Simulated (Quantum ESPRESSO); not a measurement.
# The (100) face of wurtzite AlN (24-atom slab): surface electronic structure, part 2 of 2

How far below the vacuum do the levels of the (100) face of wurtzite AlN (24-atom slab) lie, and where along the normal do they sit?

Quantum ESPRESSO 7.5; DFT, PBEsol, plane waves, ultrasoft GBRV pseudopotentials, scalar-relativistic.

So far: The starting structure; Relaxation; Self-consistent run; Planar potential and vacuum level; Projected DOS and spectra.

## Step 6: Bands by layer

The bands are solved at chosen points on the fixed potential, and their plane-wave coefficients give each state's share by layer.

Contents of bands.in:

```
&control
  calculation = 'bands'
  prefix = 'pes'
  outdir = './tmp'
  pseudo_dir = './pp'
  verbosity = 'high'
/
&system
  ibrav = 0
  nat = 24
  ntyp = 2
  ecutwfc = 40.0
  ecutrho = 200.0
  occupations = 'smearing'
  nbnd = 66
  smearing = 'fd'
  degauss = 0.00147
/
&electrons
  conv_thr = 1.4e-07
  mixing_beta = 0.3
  electron_maxstep = 120
  mixing_mode = 'local-TF'
  diago_full_acc = .true.
/
ATOMIC_SPECIES
Al 26.9815 al_pbesol_v1.uspp.F.UPF
N 14.0070 n_pbesol_v1.2.uspp.F.UPF
CELL_PARAMETERS angstrom
 3.112999760 0.000000000 0.000000000
 0.000000000 4.980998850 0.000000000
 0.000000000 0.000000000 27.378328580
ATOMIC_POSITIONS crystal
Al 1.000000000 0.476490520 0.753561430
N 1.000000000 0.124022840 0.761555230
Al 0.500000000 0.008740180 0.732926020
N 0.500000000 0.626688290 0.730220760
Al 0.500000000 0.500298470 0.663031910
N 0.500000000 0.120415330 0.664260150
Al 1.000000000 0.004568750 0.631865800
N 1.000000000 0.621156490 0.631430710
Al 1.000000000 0.500000000 0.565646490
N 1.000000000 0.120000000 0.565646490
Al 0.500000000 0.000000000 0.532823250
N 0.500000000 0.620000000 0.532823250
N 0.500000000 0.120000000 0.467176750
Al 0.500000000 0.500000000 0.467176750
Al 1.000000000 0.000000000 0.434353510
N 1.000000000 0.620000000 0.434353510
Al 1.000000000 0.504568750 0.368134200
N 1.000000000 0.121156490 0.368569290
N 0.500000000 0.620415330 0.335739850
Al 0.500000000 0.000298470 0.336968090
Al 0.500000000 0.508740180 0.267073980
N 0.500000000 0.126688290 0.269779240
Al 1.000000000 -0.023509480 0.246438570
N 1.000000000 0.624022840 0.238444770
K_POINTS crystal
36
 0.50000000 0.00000000 0.00000000 1
 0.45833333 0.00000000 0.00000000 1
 0.41666667 0.00000000 0.00000000 1
 0.37500000 0.00000000 0.00000000 1
 0.33333333 0.00000000 0.00000000 1
 0.29166667 0.00000000 0.00000000 1
 ! [... 28 more points ...]
 0.50000000 0.16666667 0.00000000 1
 0.50000000 0.08333333 0.00000000 1
```

On the command line:

```bash
OMP_NUM_THREADS=1 mpirun -n 4 pw.x -nk 4 -in bands.in > bands.out
```

Wall time 4.4 min (4 MPI ranks of Arm Neoverse N1, shared host).

A(k,E), total over k along the path and E. Zero: valence-band maximum.

Ten even steps from '0' (0.1 eV⁻¹) to '9' (15.7 eV⁻¹), each cell a mean:
```
3343212222333333432222333444433333333
3321111222233332222321000123444322333
0001110000100111111000000000000111000
1111110000000000000000001111111111111
0000001110000001111111110000000000000
0000000001111110000000000000000000000
0000000000000000000000000000000000000
0000000000000000000000000000000000000
0000000000000000000000000000000000000
0000000000000000000000000000000000000
1111111122222211111111111111111111111
1100012334566654333220000000000000001
2224554445666677866566654444444543122
4443323465334445479988888888888657754
5554444533344433564553333444433453355
2333343223322223420013322111343445322
3223444333111123012222232221122223643
6555544533222210113334433222100000046
5664444322222211132222334320000001355
1113553222222123311112234554322345311
4332112222222223121222222246666653344
0000000011111110000000000000133322100
```
Columns: k along the path (Å⁻¹) from 0 to 3.28 (not evenly spaced); rows upwards: E (eV) from -6.40 to 6.02.

A(k,E), top over k along the path and E. Zero: valence-band maximum.

Values in eV⁻¹, 12 rows by 16 columns, each cell a mean:
```
0.74 0.54 0.38 0.54 0.80 0.98 0.90 0.73 0.67 0.53 0.54 0.75 0.99 1.00 0.77 0.76
0.67 0.72 0.30 0.13 0.13 0.16 0.27 0.24 0.16 0.08 0.16 0.37 0.35 0.27 0.20 0.58
0.15 0.25 0.68 0.79 0.54 0.27 0.70 0.82 0.84 0.84 0.72 0.48 0.49 0.56 0.62 0.24
0.02 0.02 0.03 0.05 0.26 0.51 0.13 0.05 0.05 0.04 0.03 0.02 0.02 0.02 0.02 0.02
0.02 0.02 0.03 0.03 0.04 0.04 0.04 0.03 0.03 0.03 0.03 0.03 0.03 0.03 0.03 0.02
0.49 0.61 0.64 0.66 0.66 0.73 0.53 0.47 0.55 0.64 0.72 0.76 0.78 0.78 0.69 0.52
0.57 0.59 0.84 1.22 1.71 1.77 1.78 1.49 1.22 1.12 0.75 0.71 0.74 0.69 0.38 0.52
1.27 1.09 0.97 1.03 0.79 0.86 0.92 1.45 1.61 1.22 1.47 1.50 1.53 1.52 1.52 1.40
0.74 0.80 0.94 0.80 0.97 0.84 0.99 0.87 0.69 0.80 0.68 0.65 0.63 0.79 1.02 0.72
1.48 1.45 1.24 1.09 0.61 0.52 0.46 0.53 0.85 1.14 0.80 0.34 0.22 0.14 0.34 1.29
0.57 0.89 0.98 0.65 0.54 0.57 0.72 0.71 0.60 0.63 1.15 1.29 0.81 0.76 0.92 0.62
0.51 0.26 0.12 0.29 0.44 0.45 0.31 0.20 0.17 0.14 0.11 0.43 0.96 1.01 0.79 0.58
```
Columns: k along the path (Å⁻¹) from 0 to 3.28 (not evenly spaced); rows upwards: E (eV) from -6.40 to 6.02.

A(k,E), middle over k along the path and E. Zero: valence-band maximum.

Ten even steps from '0' (0.01 eV⁻¹) to '9' (4.73 eV⁻¹), each cell a mean:
```
2332211100222221221112322443322222222
3211000111111212111221000013444332343
0001100001111111111000000000000111000
0000000000000000000000000000000000000
0000000000000000000000000000000000000
0000000000000000000000000000000000000
0000000000000000000000000000000000000
0000000000000000000000000000000000000
0000000000000000000000000000000000000
0000000000000000000000000000000000000
0000000000000000000000000000000000000
0000001233344432100000000000000000000
1123443234655567766664443333333343111
4432222354333345589879998777777634544
4544444433333322332443223444433354344
2333322222211111310002211111233344322
2222233321100122010000221111122223532
5445433332221210003333333222100000045
5564323211222110121112223320000000245
1112432111111112310111123443211135411
3332111122222222111122222345666642233
0000000011111110000000000000122222100
```
Columns: k along the path (Å⁻¹) from 0 to 3.28 (not evenly spaced); rows upwards: E (eV) from -6.40 to 6.02.

Peaks of A(k,E) at the labelled points: for each region the eleven nearest the zero at most, each over 6 % of that point's highest, and the highest may be left out; weight and spread sum the levels within three half widths or 0.3 eV, so near peaks share levels. Peaks of the spectral function, the first 40 of 132 rows:

```csv
point,weight on,E (eV),A (1/eV),weight near the peak,rms spread of levels (eV)
X,total,-3.32,6.289,3,0.104
X,total,-3.18,7.166,3,0.104
X,total,-3.1,6.822,3,0.104
X,total,-2.74,6.434,2,0.06
X,total,-2.66,6.429,2,0.06
X,total,-2.16,14.13,6,0.12
X,total,-2.08,12.99,9,0.159
X,total,-1.84,16.57,6,0.102
X,total,-1.3,8.936,3,0.125
X,total,-1.04,5.068,3,0.125
X,total,-0.18,8.148,2,0
X,top,-4.1,3.206,1.541,0.142
X,top,-3.88,3.172,1.454,0.121
X,top,-3.32,1.068,0.525,0.119
X,top,-3.08,1.378,0.525,0.119
X,top,-2.64,0.693,0.143,0.052
X,top,-2.18,3.256,1.105,0.071
X,top,-1.84,1.691,0.68,0.111
X,top,-1.3,1.156,0.389,0.125
X,top,-1.04,0.706,0.389,0.125
X,top,-0.18,3.647,0.91,0
X,top,4.1,3.38,0.847,0.004
X,middle,-4.44,4.495,1.67,0.083
X,middle,-3.84,5.095,1.485,0.064
X,middle,-3.32,1.861,0.619,0.09
X,middle,-3.2,1.499,0.619,0.09
X,middle,-2.74,2.284,0.812,0.06
X,middle,-2.64,2.495,0.812,0.06
X,middle,-2.18,2.863,0.861,0.075
X,middle,-1.84,5.779,1.767,0.073
X,middle,-1.3,1.775,0.677,0.133
X,middle,-1.04,1.422,0.677,0.133
X,middle,5.3,4.464,1.475,0.116
Γ,total,-2.48,8.417,4,0.198
Γ,total,-2.2,6.423,5,0.227
Γ,total,-2.04,7.373,5,0.157
Γ,total,-1.84,10.12,5,0.157
Γ,total,-1.58,6.329,3,0.112
Γ,total,-1.24,9.728,4,0.123
Γ,total,-0.88,12.56,6,0.143
```

States with weight above 0.08 nearest the zero at Y of the zone, within the window kept, -6.3 to 6.0 eV (levels that the program groups as degenerate share a row):

```csv
E (eV),"weight, total","weight, top","weight, middle"
-1.84,2.00,0.05,1.19
-1.78,2.00,0.11,0.49
-1.72,2.00,0.08,1.03
-1.51,2.00,0.53,0.21
-1.49,2.00,0.08,0.29
-1.22,2.00,0.10,0.57
-1.20,2.00,0.30,0.68
-0.96,2.00,0.10,0.92
-0.47,2.00,0.81,0.03
-0.16,2.00,0.70,0.07
```

States with weight above 0.08 nearest the zero at S of the zone, within the window kept, -6.3 to 6.0 eV (levels that the program groups as degenerate share a row):

```csv
E (eV),"weight, total","weight, top","weight, middle"
-2.55,2.00,0.36,0.57
-2.35,2.00,0.12,0.45
-1.90,2.00,0.32,0.58
-1.68,2.00,0.11,0.43
-1.63,2.00,0.75,0.28
-1.41,2.00,0.17,0.71
-1.38,2.00,0.04,0.86
-1.30,2.00,0.09,0.65
-1.14,2.00,0.81,0.07
0.00,2.00,0.90,0.01
```

## Step 7: Results

| Quantity | Value |
| --- | --- |
| ionisation potential | 5.73 eV |
| electron affinity (Kohn–Sham) | 2.94 eV |

In words: The valence top of the (100) face of wurtzite AlN (24-atom slab) lies 5.73 eV below the vacuum and the lowest empty level 2.94 eV. Only the strongest levels a point were stored, too few to count surface states. At 21.2 eV the valence spectrum has its highest listed peaks within 10.8 eV at 0.1 eV (N 2p), 1.2 eV (N 2p) and 5.1 eV (N 2p). At 1486.7 eV the valence spectrum has its highest listed peak within 13 eV at 5.1 eV (mixed, Al 3s leading), and the deeper N 2s line at 13.1 eV is higher still. The shell named is the one with most of the intensity, cross sections included, not always the one with most states there. In the main run, from 1486.7 eV towards hard X-rays the Al 3s share grows by 13 points, as its cross section falls more slowly with photon energy than those of the shells it gains on. The affinity uses the Kohn–Sham gap, which is too small, so the true affinity is lower and the true ionisation potential usually higher.

[Logs are printed without paths, hosts, clocks, repeated set-up lines and the standing remarks that a program may print on its own settings, such as how far it seeks lower states.]

[Hosts, paths, dates, database ids (printed as entryN), source tags and the programs' standing remarks are cut or masked in the printed files.]

[Maps of the electrostatic potential energy from the unnamed code leave out the sawtooth potential of an applied field or a dipole correction, so their vacuum need not be flat; work functions include it.]
